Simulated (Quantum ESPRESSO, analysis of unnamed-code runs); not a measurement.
# Be2C (Fm-3m), nudged elastic band: V_Be hop (3.1 Å) (q = 0) (Quantum ESPRESSO)

How high is the barrier when Be changes place in Be2C (Fm-3m)? The case: V_Be hop (3.1 Å), charge 0, in a cell of 48 host atoms with 1 Be taken out.

Calculated with Quantum ESPRESSO 7.5; Quantum ESPRESSO plane-wave DFT, PBE, SSSP 1.3 efficiency PBE potentials; nudged elastic band between two relaxed defect structures.

This is a report of a sequence of runs, with most program output left out.

### Step 1. Starting point

The cell holds 47 atoms: 31 Be and 16 C. Its edges and angles: a = 7.504 Å, b = 7.504 Å, c = 7.504 Å, α = 109.5°, β = 109.5°, γ = 109.5°. It derives from Be2C (space group Fm-3m). Nearest the centre at fractional (0.125, 0.375, 0.250): C38 at 1.08 Å, Be21 at 1.51 Å, Be18 at 1.52 Å, Be2 at 1.54 Å, C34 at 2.39 Å, C45 at 2.39 Å, C32 at 2.40 Å, C37 at 2.44 Å.

The cell's shortest repeat is 7.5 Å.

### Step 2. Relaxation of the start point, charge 0

A barrier is counted from a minimum, so both ends are relaxed first. Small random displacements break the symmetry of the ideal sites, so that the defect can distort if it gains by it. A width of 0.01 eV lets levels that lie close at the Fermi energy share an electron.

A first try with fixed occupations did not converge, so this run has a small smearing.

The input, pw.in:

```
&CONTROL
  calculation = 'relax'
  prefix = 'pwscf'
  outdir = './tmp'
  pseudo_dir = './pseudo'
  tprnfor = .true.
  disk_io = 'low'
  nstep = 70
  forc_conv_thr = 0.00078
  etot_conv_thr = 0.0001
/
&SYSTEM
  ibrav = 0
  nat = 47
  ntyp = 2
  ecutwfc = 55
  ecutrho = 440
  nbnd = 98
  occupations = 'smearing'
  smearing = 'fd'
  degauss = 0.00073499
  nosym = .true.
/
&ELECTRONS
  conv_thr = 5d-08
  electron_maxstep = 100
  mixing_beta = 0.5
/
&IONS
  ion_dynamics = 'bfgs'
/
ATOMIC_SPECIES
Be     9.0122 be_pbe_v1.4.uspp.F.UPF
C     12.0110 C.pbe-n-kjpaw_psl.1.0.0.UPF
CELL_PARAMETERS angstrom
  -4.3323814406    4.3323814406    4.3323814406
   4.3323814406   -4.3323814406    4.3323814406
   4.3323814406    4.3323814406   -4.3323814406
ATOMIC_POSITIONS crystal
Be     0.0010954432    0.0038358247    0.2492830305
Be    -0.0038067587    0.2507144933   -0.0015109918
Be    -0.0010028053    0.5028270856    0.7482703407
Be    -0.0010143317    0.7455928767    0.4995261657
Be     0.2501841019   -0.0019866421    0.0028805178
Be     0.2475102219    0.2497550427    0.7457775422
Be     0.2546730330    0.7511998213    0.2514316117
Be     0.4955561581   -0.0010005874    0.7494067803
[... 35 atom lines left out ...]
C      0.7531411019   -0.0002343673    0.2484174586
C      0.7541010366    0.2508462160    0.0035150488
C      0.7458186119    0.4979481782    0.7458423583
C      0.7524078102    0.7478388442    0.5015150008
K_POINTS gamma
```

The run is started by

```sh
> OMP_NUM_THREADS=1 mpirun -n 8 pw.x -in pw.in > pw.out
```

Wall time 99 s (8 MPI ranks of Arm Neoverse V1, shared host); peak memory 1.1 GiB.

Relaxation path:

```csv
step,energy less that of the first step (eV)
0,0.0000
1,-0.7383
2,-1.2176
3,-1.3959
4,-1.4687
5,-1.5333
6,-1.5546
7,-1.5615
8,-1.5661
9,-1.5682
10,-1.5688
11,-1.5694
12,-1.5695
13,-1.5696
```

The atoms that moved most (Å):

```csv
atom,dx,dy,dz,length
Be23,-0.206,-0.009,-0.026,0.208
Be27,-0.003,0.042,-0.188,0.193
Be18,-0.008,0.182,0.014,0.183
Be17,0.006,0.031,0.134,0.137
C34,0.088,-0.055,-0.069,0.125
Be21,0.109,0.038,-0.022,0.117
Be26,0.007,-0.115,0.015,0.117
C37,-0.078,0.038,-0.055,0.103
```

Neighbours of Be2 at the end:

```csv
atom,distance (Å)
C38,1.806
C45,1.875
C33,1.882
C32,1.908
Be22,2.124
Be18,2.138
Be29,2.146
Be21,2.188
Be16,2.207
Be28,2.210
```

This step gave:

```yaml
highest_filled_level: 9.760 eV
lowest_empty_level: 9.958 eV
r_m_s_move_of_the_farther_half_of_the_atoms: 0.03354 Å
largest_move_from_the_ideal_geometry_of_this_structure_a_common_shift_of_the_far_atoms_taken_out: 0.2017 Å
```

The relaxation gained 1.570 eV and ended with a largest force component of 0.015 eV/Å.

### Step 3. Relaxation of the end point, charge 0

The end point is relaxed in the same cell; its occupations differ from the start's, which matters only where levels are partly filled. Atoms more than 3.2 Å from the middle of the hop start where the first relaxation left them, the nearer ones on or close to their ideal places, with small random displacements.

The input, pw.in:

```
&CONTROL
  calculation = 'relax'
  prefix = 'pwscf'
  outdir = './tmp'
  pseudo_dir = './pseudo'
  tprnfor = .true.
  disk_io = 'low'
  nstep = 70
  forc_conv_thr = 0.00078
  etot_conv_thr = 0.0001
/
&SYSTEM
  ibrav = 0
  nat = 47
  ntyp = 2
  ecutwfc = 55
  ecutrho = 440
  nbnd = 98
  occupations = 'fixed'
  nosym = .true.
/
&ELECTRONS
  conv_thr = 5d-08
  electron_maxstep = 100
  mixing_beta = 0.5
/
&IONS
  ion_dynamics = 'bfgs'
/
ATOMIC_SPECIES
Be     9.0122 be_pbe_v1.4.uspp.F.UPF
C     12.0110 C.pbe-n-kjpaw_psl.1.0.0.UPF
CELL_PARAMETERS angstrom
  -4.3323814406    4.3323814406    4.3323814406
   4.3323814406   -4.3323814406    4.3323814406
   4.3323814406    4.3323814406   -4.3323814406
ATOMIC_POSITIONS crystal
Be     0.0001910256   -0.0002273240    0.2512759059
Be     0.2493944315    0.5005675009    0.4990609137
[... 14 atom lines left out ...]
Be    -0.0013560139    0.2499530338    0.4990894942
Be     0.0001991998    0.5003780045    0.2514887723
[... 2 atom lines left out ...]
Be     0.2498451101    0.2496785488    0.2485346935
Be     0.2502150144    0.4987229364   -0.0005566861
[... 4 atom lines left out ...]
Be     0.4992677263    0.7508517287    0.5003561219
Be     0.7511308362    0.0015808421    0.0009868399
[... 3 atom lines left out ...]
C      0.0012073808    0.0006823068    0.0015235337
[... 1 atom line left out ...]
C      0.0005102521    0.5015234444    0.5010931842
[... 2 atom lines left out ...]
C      0.2513936733    0.2501866274    0.5010264215
C      0.2490302461    0.4983919643    0.2489744264
[... 6 atom lines left out ...]
C      0.7491253696    0.2491839987   -0.0016305364
[... 1 atom line left out ...]
C      0.7491282723    0.7485209931    0.5008163984
K_POINTS gamma
```

Run time: 91 s. Hardware: 8 MPI ranks; peak memory 1.1 GiB.

The steps of the relaxation:

```csv
step,energy less that of the first step (eV)
0,0.0000
1,-0.9642
2,-1.5332
3,-1.7146
4,-1.7813
5,-1.8236
6,-1.8325
7,-1.8379
8,-1.8400
9,-1.8411
10,-1.8416
11,-1.8419
12,-1.8421
```

The atoms that moved most (Å):

```csv
atom,dx,dy,dz,length
Be18,-0.207,0.005,-0.008,0.207
Be22,-0.006,0.007,-0.193,0.194
Be23,0.181,-0.004,-0.007,0.181
Be29,0.003,0.175,-0.001,0.175
Be16,0.134,0.001,0.002,0.134
Be26,-0.006,0.130,-0.004,0.130
C38,0.068,0.057,0.070,0.113
Be28,-0.019,0.007,0.110,0.112
```

Neighbours of Be2 at the end:

```csv
atom,distance (Å)
C38,1.806
C34,1.874
C43,1.882
C37,1.908
Be27,2.124
Be18,2.138
Be23,2.146
Be21,2.188
Be26,2.206
Be17,2.210
```

Numbers from this step:

```
highest filled level                                                                              : 9.760 eV
lowest empty level                                                                                : 9.957 eV
r.m.s. move of the farther half of the atoms                                                      : 0.03377 Å
largest move from the ideal geometry of this structure, a common shift of the far atoms taken out : 0.1991 Å
```

The relaxation gained 1.842 eV and ended with a largest force component of 0.010 eV/Å. The end lies within 1 meV of the start.

### Step 4. Nudged elastic band, charge 0

3 movable images are laid between the ends on straight lines. Each image feels the true force across the path and a spring force along it. The highest image is set to climb to the top of the path.

This step: Quantum ESPRESSO plane-wave DFT, PBE, SSSP 1.3 efficiency PBE potentials; nudged elastic band between two relaxed defect structures.

The input, neb.in:

```
BEGIN
BEGIN_PATH_INPUT
&PATH
  restart_mode = 'from_scratch'
  string_method = 'neb'
  nstep_path = 45
  ds = 1.5
  opt_scheme = 'broyden'
  num_of_images = 5
  k_max = 0.3
  k_min = 0.2
  CI_scheme = 'auto'
  path_thr = 0.05
/
END_PATH_INPUT
BEGIN_ENGINE_INPUT
&CONTROL
  prefix = 'pwscf'
  outdir = './tmp'
  pseudo_dir = './pseudo'
  disk_io = 'low'
/
&SYSTEM
  ibrav = 0
  nat = 47
  ntyp = 2
  ecutwfc = 55
  ecutrho = 440
  nbnd = 98
  occupations = 'smearing'
  smearing = 'fd'
  degauss = 0.00073499
  nosym = .true.
/
&ELECTRONS
  conv_thr = 5d-08
  electron_maxstep = 100
  mixing_beta = 0.5
/
ATOMIC_SPECIES
Be     9.0122 be_pbe_v1.4.uspp.F.UPF
C     12.0110 C.pbe-n-kjpaw_psl.1.0.0.UPF
CELL_PARAMETERS angstrom
  -4.3323814406    4.3323814406    4.3323814406
   4.3323814406   -4.3323814406    4.3323814406
   4.3323814406    4.3323814406   -4.3323814406
BEGIN_POSITIONS
FIRST_IMAGE
ATOMIC_POSITIONS crystal
Be     0.0052901161    0.0063972667    0.2550407288
Be     0.0050520289    0.2589369342    0.0022273115
Be    -0.0021393107    0.5042750489    0.7455532954
Be    -0.0021669996    0.7487915302    0.5001990686
Be     0.2504390451    0.0042510801    0.0007758648
Be     0.2504262773    0.2515040744    0.7454215317
Be     0.2503800355    0.7488284070    0.2475498433
Be     0.5029856382    0.0014408449    0.7528098466
Be     0.4955410933    0.2515336034    0.5001901068
Be     0.4958211827    0.5043369264    0.2476782606
Be     0.5030384265    0.7569061584   -0.0017908650
Be     0.7507104209    0.0039194605    0.5001519969
Be     0.7525899854    0.2589905430    0.2549134870
Be     0.7500301729    0.5036483451   -0.0002812267
Be     0.7482426778    0.7568298854    0.7527127109
Be    -0.0000005998   -0.0027328762    0.7497061674
Be     0.0150084770    0.2622661811    0.5001804612
Be     0.0217032669    0.4973297891    0.2714320830
Be     0.0008648066    0.7477707417    0.0001640758
Be     0.2504466404   -0.0078919813    0.5001132858
Be     0.2504169388    0.2625141233    0.2649591171
Be     0.2504307649    0.4973073347   -0.0041277098
Be     0.2504053840    0.7261973046    0.7290753765
Be     0.4999912206   -0.0026284213    0.2497455452
Be     0.5009195442    0.2477674406    0.0001888619
Be     0.4857166388    0.4976967094    0.7354987986
Be     0.4790767391    0.7260059154    0.5002049890
Be     0.7547205459    0.0015931171    0.0044511377
Be     0.7503603366    0.2476952966    0.7505806615
Be     0.7462083231    0.4973331945    0.5001716711
Be     0.7505218332    0.7477657954    0.2506618323
C      0.0029887587    0.0042954683    0.0030442777
C      0.0006356218    0.2516526266    0.7476054768
C     -0.0132187005    0.5009865218    0.5002126556
C      0.0012048193    0.7495707820    0.2509720273
C      0.2504226255   -0.0012235486    0.7494428830
C      0.2503885034    0.2368175922    0.5001962642
C      0.2504073731    0.5009936164    0.2364177362
C      0.2504221828    0.7488651324   -0.0025083771
C      0.4996733077   -0.0011924748    0.5002173480
C      0.4978969475    0.2517662285    0.2504961199
C      0.5001749064    0.5014483311   -0.0026268763
C      0.5141084191    0.7646841699    0.7639060110
C      0.7532319253    0.0042594044    0.2527441341
C      0.7531159668    0.2515599948    0.0029359371
C      0.7475883980    0.5014332285    0.7499245371
C      0.7477155311    0.7488087055    0.5002051320
LAST_IMAGE
ATOMIC_POSITIONS crystal
Be    -0.0008199029    0.0003885762    0.2425690200
Be     0.2515998279    0.5056878158    0.4953286252
[... 14 atom lines left out ...]
Be    -0.0009355900    0.2461455448    0.4931905889
Be    -0.0009149528    0.4749033403    0.2261356623
[... 2 atom lines left out ...]
Be     0.2345911491    0.2466460641    0.2329572331
[... 5 atom lines left out ...]
Be     0.5032899568    0.7503809697    0.5017091155
Be     0.7639004353    0.0114038186   -0.0024927969
[... 3 atom lines left out ...]
C     -0.0008256761   -0.0142560756   -0.0025004987
[... 1 atom line left out ...]
C     -0.0008861091    0.4977253502    0.4948105257
[... 2 atom lines left out ...]
C      0.2488786318    0.2503312885    0.4946796116
C      0.2628395031    0.5135851462    0.2612275522
[... 6 atom lines left out ...]
C      0.7353291866    0.2498976258   -0.0025215708
[... 1 atom line left out ...]
C      0.7516304534    0.7531206416    0.5002652986
END_POSITIONS
K_POINTS gamma
END_ENGINE_INPUT
END
```

The run is started by

```sh
> OMP_NUM_THREADS=1 mpirun -n 8 neb.x -ni 2 -inp neb.in > neb.out
```

Elapsed: 8 min, on 8 MPI ranks; peak memory 1.6 GiB; 64 min of CPU time.

Images along the path:

```csv
image,path (Å),energy (eV),"Be2: x, y, z (Å)"
0,0.000,0.0000,"1.110, -1.090, 1.134"
1,1.027,1.7149,"1.642, -0.540, 0.679"
2,1.871,3.0368,"2.173, -0.017, 0.430"
3,2.715,1.7171,"2.696, 0.513, 0.679"
4,3.741,0.0000,"3.247, 1.045, 1.135"
```

This step gave:

```
barrier forward  : 3.037 eV
barrier backward : 3.037 eV
end less start   : -5.21e-6 eV
hop length       : 3.021 Å
```

The band met its tolerance of 0.05 eV/Å after 14 iterations, with image 2 on top (the start counts as 0). Be2, which moves farthest between the ends, has 4 C at 1.81 to 1.91 Å nearest at the start and 1 C at 1.77 Å and 2 Be at 1.82 to 1.85 Å at the top.

### Step 5. Outcome

```yaml
barrier_forward: 3.04 eV
barrier_backward: 3.04 eV
end_less_start: 0.00 eV
hop_length: 3.02 Å
band_iterations_as_the_log_counts_them: 14
```

What this shows: The top of the band lies 3.04 eV above the start and 3.04 eV above the end, which are alike in energy and neighbours. With an assumed prefactor of 1e13 per second it gives one hop a second along this one path at about 1180 K; whether such hops link up through the crystal wasn't checked. The order of the top as a saddle was not checked for all atoms, so a bent path could be lower. What this leaves open: sampling at the zone centre alone can move energies of charged and open-shell states by tenths of an eV or more in cells of this size; periodic copies of the defect are only 7.5 Å apart.

[Logs are printed without paths, hosts, clocks, repeated set-up lines and the standing remarks that a program may print on its own settings, such as how far it seeks lower states.]

[Hosts, paths, dates, database ids (printed as entryN), source tags and the programs' standing remarks are cut or masked in the printed files.]
